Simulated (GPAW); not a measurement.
# Mg2Ge (Fm-3m): G0W0 on several meshes in GPAW

How does the mesh move the gap of Mg2Ge (Fm-3m)?

Method: LDA and many-body steps on it, plane waves, in GPAW 26.7.0.

Report form: the programs' logs are mostly left out.

The database entry behind the starting cell differs from later determinations by our own check (0.1 to 0.3 % short, probably kX units), so it need not match the best structure at ambient conditions.

### Step 1. Starting point

The structure is cubic, space group Fm-3m (No. 225). The conventional cell has a = 6.378 Å, b = 6.378 Å, c = 6.378 Å, α = 90.00°, β = 90.00°, γ = 90.00°. Nearest to Mg lie 4 Ge at 2.76 Å. Nearest to Ge lie 8 Mg at 2.76 Å. Farther neighbours are not listed.

Structure file:

```xyz
3
Lattice="0.0000 3.1890 3.1890 3.1890 0.0000 3.1890 3.1890 3.1890 0.0000" Properties=species:S:1:pos:R:3 pbc="T T T"
Mg    1.5945    1.5945    1.5945
Mg    4.7835    4.7835    4.7835
Ge    0.0000    0.0000    0.0000
```

The cell and positions come from the Crystallography Open Database and are kept as given unless a step says otherwise.

### Step 2. Empty states on the mesh, 4×4×4 mesh, 775 bands

This step: GPAW 26.7.0; DFT, LDA, plane waves, PAW.

The sums over transitions need many empty states on a uniform mesh; this step solves for them.

The input, run.py:

```python
import json
import numpy as np
from gpaw.mpi import world
from gpaw import GPAW

calc = GPAW('gs.gpw').fixed_density(kpts={'size': (4, 4, 4), 'gamma': True},
    parallel={'domain': 1, 'band': 1},
    txt='nscf.txt')
calc.diagonalize_full_hamiltonian(nbands=775)
calc.write('full.gpw', mode='all')
res = {}
kpts = calc.get_ibz_k_points()
res['kpts'] = kpts
res['eigenvalues'] = [calc.get_eigenvalues(kpt=k) for k in range(len(kpts))]
res['n_electrons'] = calc.get_number_of_electrons()

if world.rank == 0:
    with open('result.json', 'w') as f:
        json.dump(res, f, default=lambda x: x.tolist())
```

On the command line:

```bash
$ mpirun -n 4 gpaw python run.py
```

Elapsed: 9.7 s, on 4 MPI ranks of Intel Xeon Platinum 8559C (Emerald Rapids), shared host; peak memory 1.4 GiB.

Numbers from this step:

```
gap                                                           : 0.1141 eV
k of the valence top                                          : 0, 0, 0
k of the conduction bottom                                    : 0.5, 0.5, 0
least direct gap                                              : 0.9275 eV
k points computed                                             : 8
lowest point of the top converged band, above the valence top : 287.0921 eV
```

On this mesh the gap is 0.114 eV.

### Step 3. 4×4×4

G0W0 replaces the xc potential by the self-energy, built once from these orbitals. Only a window of levels is corrected, while the sums run over the empty bands that the input names.

This step: G0W0 on LDA, plane waves, PAW.

The input, run.py:

```python
import json
import numpy as np
from gpaw.mpi import world
from gpaw.response.g0w0 import G0W0

gw = G0W0('full.gpw',
    filename='gw',
    kpts=[0, 5],
    bands=(10, 14),
    ecut=90,
    nbands=125,
    integrate_gamma='WS',
    ppa=True)
gw.calculate()
res = {mode: {k: v for k, v in r.items() if k != 'sigma_eskwn'}
       for mode, r in gw.all_results.items()}

if world.rank == 0:
    with open('result.json', 'w') as f:
        json.dump(res, f, default=lambda x: x.tolist())
```

On the command line:

```bash
$ mpirun -n 4 gpaw python run.py
```

The job ended after 32 s (4 MPI ranks; peak memory 1.3 GiB; 2.1 min of CPU time).

Numbers from this step:

* G0W0 gap on the points computed: 0.3510 eV
* least direct G0W0 gap on the computed points: 1.699 eV
* Z at the valence top: 0.7710
* Z at the conduction bottom: 0.7835
* starting gap on the mesh: 0.1141 eV
* k of the valence top: 0, 0, 0
* k of the conduction bottom: 0.5, 0.5, 0

The gap on the mesh goes from 0.11 eV to 0.35 eV, a correction of +0.24 eV.

### Step 4. Empty states on the mesh, 6×6×6 mesh, 135 bands

This step: DFT, LDA, plane waves, PAW.

The input, run.py:

```python
import json
import numpy as np
from gpaw.mpi import world
from gpaw import GPAW

calc = GPAW('gs.gpw').fixed_density(kpts={'size': (6, 6, 6), 'gamma': True},
    parallel={'domain': 1, 'band': 1},
    txt='nscf.txt')
calc.diagonalize_full_hamiltonian(nbands=135)
calc.write('full.gpw', mode='all')
res = {}
kpts = calc.get_ibz_k_points()
res['kpts'] = kpts
res['eigenvalues'] = [calc.get_eigenvalues(kpt=k) for k in range(len(kpts))]
res['n_electrons'] = calc.get_number_of_electrons()

if world.rank == 0:
    with open('result.json', 'w') as f:
        json.dump(res, f, default=lambda x: x.tolist())
```

On the command line:

```bash
$ mpirun -n 4 gpaw python run.py
```

Run time: 12 s. Hardware: 4 MPI ranks; peak memory 1.4 GiB; 47 s of CPU time.

This step gave:

- gap: 0.1141 eV
- k of the valence top: 0, 0, 0
- k of the conduction bottom: 0.5, 0.5, 0
- least direct gap: 0.9275 eV
- k points computed: 16
- lowest point of the top converged band, above the valence top: 78.2253 eV

On this mesh the gap is 0.114 eV.

### Step 5. 6×6×6

This step: G0W0 on LDA, plane waves, PAW.

The input, run.py:

```python
import json
import numpy as np
from gpaw.mpi import world
from gpaw.response.g0w0 import G0W0

gw = G0W0('full.gpw',
    filename='gw',
    kpts=[0, 12],
    bands=(10, 14),
    ecut=90,
    nbands=125,
    integrate_gamma='WS',
    ppa=True)
gw.calculate()
res = {mode: {k: v for k, v in r.items() if k != 'sigma_eskwn'}
       for mode, r in gw.all_results.items()}

if world.rank == 0:
    with open('result.json', 'w') as f:
        json.dump(res, f, default=lambda x: x.tolist())
```

On the command line:

```bash
$ mpirun -n 4 gpaw python run.py
```

Run time: 2.1 min. Hardware: 4 MPI ranks; peak memory 1.6 GiB; 8.5 min of CPU time.

Numbers from this step:

```yaml
g0w0_gap_on_the_points_computed: 0.2806 eV
least_direct_g0w0_gap_on_the_computed_points: 1.628 eV
z_at_the_valence_top: 0.7673
z_at_the_conduction_bottom: 0.7793
starting_gap_on_the_mesh: 0.1141 eV
k_of_the_valence_top: 0, 0, 0
k_of_the_conduction_bottom: 0.5, 0.5, 0
```

Against G0W0 in GPAW (4×4×4 mesh, 125 bands, screening to 90 eV, Godby-Needs plasmon pole), the gap moves by −0.070 eV.

### Step 6. The runs together

Times are wall times on 4 MPI ranks of Intel Xeon Platinum 8559C (Emerald Rapids), shared host, good to a factor of about two.

| run | mesh | bands | screening cutoff (eV) | DFT gap (eV) | gap on the mesh (eV) | direct (eV) | time |
| --- | --- | --- | --- | --- | --- | --- | --- |
| 4×4×4 | 4×4×4 | 125 | 90 | 0.114 | 0.351 | 1.699 | 32 s |
| 6×6×6 | 6×6×6 | 125 | 90 | 0.114 | 0.281 | 1.628 | 2.1 min |

### Step 7. Results

```yaml
4x4x4: 0.351 eV
6x6x6: 0.281 eV
known_limits: not at the basis limit; no spin-orbit coupling; coarse k mesh
```

What this shows: 6×6×6: −0.070 eV against 4×4×4. Bands and cutoff are finite, so the gap is not at the basis limit. The miss can reach some tenths of an eV and take either sign; the mesh is an error of its own. These stock PAW sets were not made for GW; the filled d or f shell of Ge lies in the frozen core, which bears on start and correction. In the G0W0 runs levels were corrected at 2 k points alone, so a gap called «on the mesh» is the least over those, and an edge elsewhere would be missed. The 4×4×4 mesh is coarse for this cell, which bears on the long-range parts of exchange and screening. The many-body steps are scalar-relativistic: spin-orbit coupling is not in them.

[Paths, hosts, dates, memory and timing lines, banners, echoed tables and standing remarks are left out of the program output.]

[Logs are printed without paths, hosts, clocks, repeated set-up lines and the standing remarks that a program may print on its own settings, such as how far it seeks lower states.]

[Runs of the session that timed out or met a known fault of the program may be left out.]

[Hosts, paths, dates, database ids (printed as entryN), source tags and the programs' standing remarks are cut or masked in the printed files.]
